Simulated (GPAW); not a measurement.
Consider CdCl2 (R-3m).

```
Cd Cl
1.0
     1.92500    1.11140    5.82000
    -1.92500    1.11140    5.82000
     0.00000   -2.22280    5.82000
Cd Cl
1 2
Direct
  0.00000 0.00000 0.00000
  0.75000 0.75000 0.75000
  0.25000 0.25000 0.25000
```

Absorber: atom 2, with 3 Cd at 2.66 Å (pyramidal, site symmetry 3m). Method: GPAW, LDA, full core hole (charged cell), 12-atom cell with 7.3 Å between holes, 4×4×4 k points, dipole transitions, Gaussian full width 0.9 eV up to 4 eV, rising linearly to 3.5 eV at 25 eV.

The database entry behind the starting cell has ideal inner coordinates that were not refined, so it need not match the best structure at ambient conditions.

**Question.** What does the Cl K edge look like?

Main maxima up to 24 eV above the zero (height): 1.5 eV (2.40), 6.9 eV (1.92) and 17.1 eV (1.48). A K edge sees empty p states on the absorber. The total-energy difference plus the lowest empty eigenvalue puts the zero at 2825.42 eV. One term is added: -17.80 eV, since the hole is spin-paired here and a spin-polarised one costs that much less in the free atom (computed apart). The photon energy is then 2807.62 eV. The functional and the charged cell's background leave an error in such absolute values: in the free atom LDA prices this hole 9.7 eV below PBE (computed apart), and PBE is itself good to a few eV.

The Cl K spectrum (energy from the lowest empty level; intensity scaled to a mean of 1 over the first 20 eV; polarised curves are means over the symmetry-equivalent atoms):

```tsv
E (eV)	isotropic	ε ⊥ c	ε ∥ c
-2.0	0.00	0.00	0.00
-1.5	0.00	0.00	0.00
-1.0	0.00	0.00	0.00
-0.5	0.00	0.00	0.01
0.0	0.06	0.03	0.11
0.5	0.37	0.28	0.54
1.0	1.49	1.49	1.48
1.5	2.40	2.80	1.59
2.0	1.12	1.44	0.49
2.5	0.16	0.21	0.06
3.0	0.07	0.05	0.12
3.5	0.30	0.21	0.47
4.0	0.71	0.58	0.97
4.5	1.06	1.03	1.13
5.0	1.27	1.48	0.84
5.5	1.62	2.03	0.81
6.0	1.84	2.22	1.07
6.5	1.87	1.95	1.72
7.0	1.91	1.62	2.48
7.5	1.56	1.15	2.38
8.0	0.95	0.66	1.54
8.5	0.58	0.45	0.83
9.0	0.48	0.44	0.57
9.5	0.45	0.42	0.52
10.0	0.43	0.38	0.53
10.5	0.44	0.38	0.57
11.0	0.49	0.43	0.61
11.5	0.55	0.51	0.62
12.0	0.60	0.59	0.60
12.5	0.66	0.68	0.60
13.0	0.72	0.76	0.63
13.5	0.78	0.83	0.68
14.0	0.84	0.90	0.73
14.5	0.92	0.99	0.78
15.0	1.03	1.11	0.88
15.5	1.17	1.24	1.03
16.0	1.31	1.38	1.18
16.5	1.42	1.48	1.32
17.0	1.47	1.50	1.42
17.5	1.45	1.45	1.46
18.0	1.37	1.33	1.44
18.5	1.26	1.21	1.36
19.0	1.16	1.11	1.25
19.5	1.08	1.05	1.14
20.0	1.03	1.01	1.06
20.5	1.01	1.00	1.03
21.0	1.02	1.00	1.04
21.5	1.03	1.00	1.07
22.0	1.03	1.00	1.10
22.5	1.03	0.99	1.10
23.0	1.02	0.99	1.09
23.5	1.02	0.99	1.06
24.0	1.03	1.02	1.04
24.5	1.05	1.07	1.01
25.0	1.10	1.14	1.00
25.5	1.15	1.22	1.00
26.0	1.20	1.29	1.01
26.5	1.25	1.35	1.04
27.0	1.29	1.39	1.08
27.5	1.31	1.41	1.12
28.0	1.32	1.40	1.17
28.5	1.32	1.37	1.21
29.0	1.31	1.33	1.26
29.5	1.29	1.27	1.31
30.0	1.26	1.22	1.35
30.5	1.23	1.16	1.37
31.0	1.20	1.12	1.36
31.5	1.17	1.08	1.34
32.0	1.14	1.06	1.29
```

The mesh is coarse (0.25 Å⁻¹ between points), so small maxima may be mesh ripples. Lifetime broadening is put in by hand, and intensities beyond about 20 eV depend on it and on the partial waves. The structure is a published determination, not relaxed.

What the underlying runs cost (GPAW, LDA, CdCl2, cutoff 430 eV), all on 4 MPI ranks of Arm Neoverse V2, shared host:

| run | atoms | k-mesh | spectrum's k-mesh | empty bands | core hole | wall time |
| --- | --- | --- | --- | --- | --- | --- |
| SCF | 3 | 8×8×8 | – | – | – | 30 s |
| core-level spectrum | 12 | 3×3×3 | 4×4×4 | 180 | FCH | 5.1 min |

[Banner, clock and machine lines of the logs are left out without a mark of their own.]

[Logs are printed without paths, hosts, clocks, repeated set-up lines and the standing remarks that a program may print on its own settings, such as how far it seeks lower states.]

[Hosts, paths, dates, database ids (printed as entryN), source tags and the programs' standing remarks are cut or masked in the printed files.]

[Lists of maxima count a maximum above −3 eV only where it reaches 4 % of the highest in the window and stands out from its surroundings by 2 % of it (1.5 % where it reaches 55 %); shoulders and weaker maxima are passed over, and of the rest the first, up to two pre-edge ones and the few strongest are named.]
